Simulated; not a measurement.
## HfO2 (Fm-3m): optical mode 3 T2g single part against strain, fitted and tested on a withheld row

System: HfO2 (Fm-3m), 2 O and 1 Hf in the cell. From the study “HfO2 (Fm-3m) under uniaxial strain along [001]”.

Method: DFT PBEsol, scalar-relativistic, plane waves, PAW; PAW set soft_1. Settings shared by all rows: cutoff 420 eV. These are harmonic frequencies at zero temperature: anharmonic shifts, linewidths and thermal expansion are left out. Spin-orbit coupling is left out, which can matter for the heavy elements here. The PAW files were made for PBE; the program adapts parts of them to the functional of the run, but their partial waves stay those of PBE, an approximation that was not tested in this session. Only the zone centre was solved, so an instability at another wavevector cannot show here.

Without the LO-TO term; optical modes are counted from below at rest and tracked from member to member by their patterns, and modes that stay within 0.3 cm⁻¹ of each other stand once; the edges not held and the atoms are relaxed in each cell.

The table, with one value held back:

| strain (%) | optical mode 3 T2g single part (cm⁻¹) |
| --- | --- |
| -4 | 658.9 |
| -3 | ? |
| -2 | 619.0 |
| -1 | 599.5 |
| 0 | 580.2 |
| 1 | 561.2 |
| 2 | 542.2 |
| 3 | 523.2 |
| 4 | 504.1 |

**Question.** Fit the rows given and predict the optical mode 3 T2g single part at strain = -3 %.

**Law.** A mode that keeps its pattern shifts smoothly with strain, linearly at first; a cubic holds the slope and its change. In symbols, ω = c0 + c1 x + c2 x² + c3 x³, x in %, with optical mode 3 T2g single part in cm⁻¹.

**Fit.** Least squares on 8 rows gives c0 = 580.262, c1 = -19.144, c2 = 0.07803 and c3 = -0.012879.

| strain (%) | computed | fit | computed − fit |
| --- | --- | --- | --- |
| -4 | 658.9 | 658.91 | -0.01 |
| -2 | 619.0 | 618.97 | 0.03 |
| -1 | 599.5 | 599.50 | 0.00 |
| 0 | 580.2 | 580.26 | -0.06 |
| 1 | 561.2 | 561.18 | 0.02 |
| 2 | 542.2 | 542.18 | 0.02 |
| 3 | 523.2 | 523.18 | 0.02 |
| 4 | 504.1 | 504.11 | -0.01 |

At zero strain the mode shifts by -19.1 cm⁻¹, or -3.3 %, for each percent of strain.

**Prediction.** At strain = -3 % the law predicts 638.74 cm⁻¹. The computed value is 638.7 cm⁻¹, within one unit of its last digit of the prediction. The row lies between fitted rows, so this is an interpolation. The miss is of the size of the rounding of the printed values.

Measured cost of this study's runs, whether or not they are used above (PBEsol, HfO2, 3 atoms, cutoff 420 eV), all on 4 threads of Arm Neoverse V2, shared host:

| run | k-mesh | runs | wall time |
| --- | --- | --- | --- |
| cell relaxation | 6×6×6 | 1 | 1.3 s |
| cell relaxation | 8×8×8 | 10 | 1.2 to 3.6 s each |
| DFPT phonons | 8×8×8 | 9 | 8.8 to 43 s each |

[Hosts, paths, dates, database ids (printed as entryN), source tags and the programs' standing remarks are cut or masked in the printed files.]
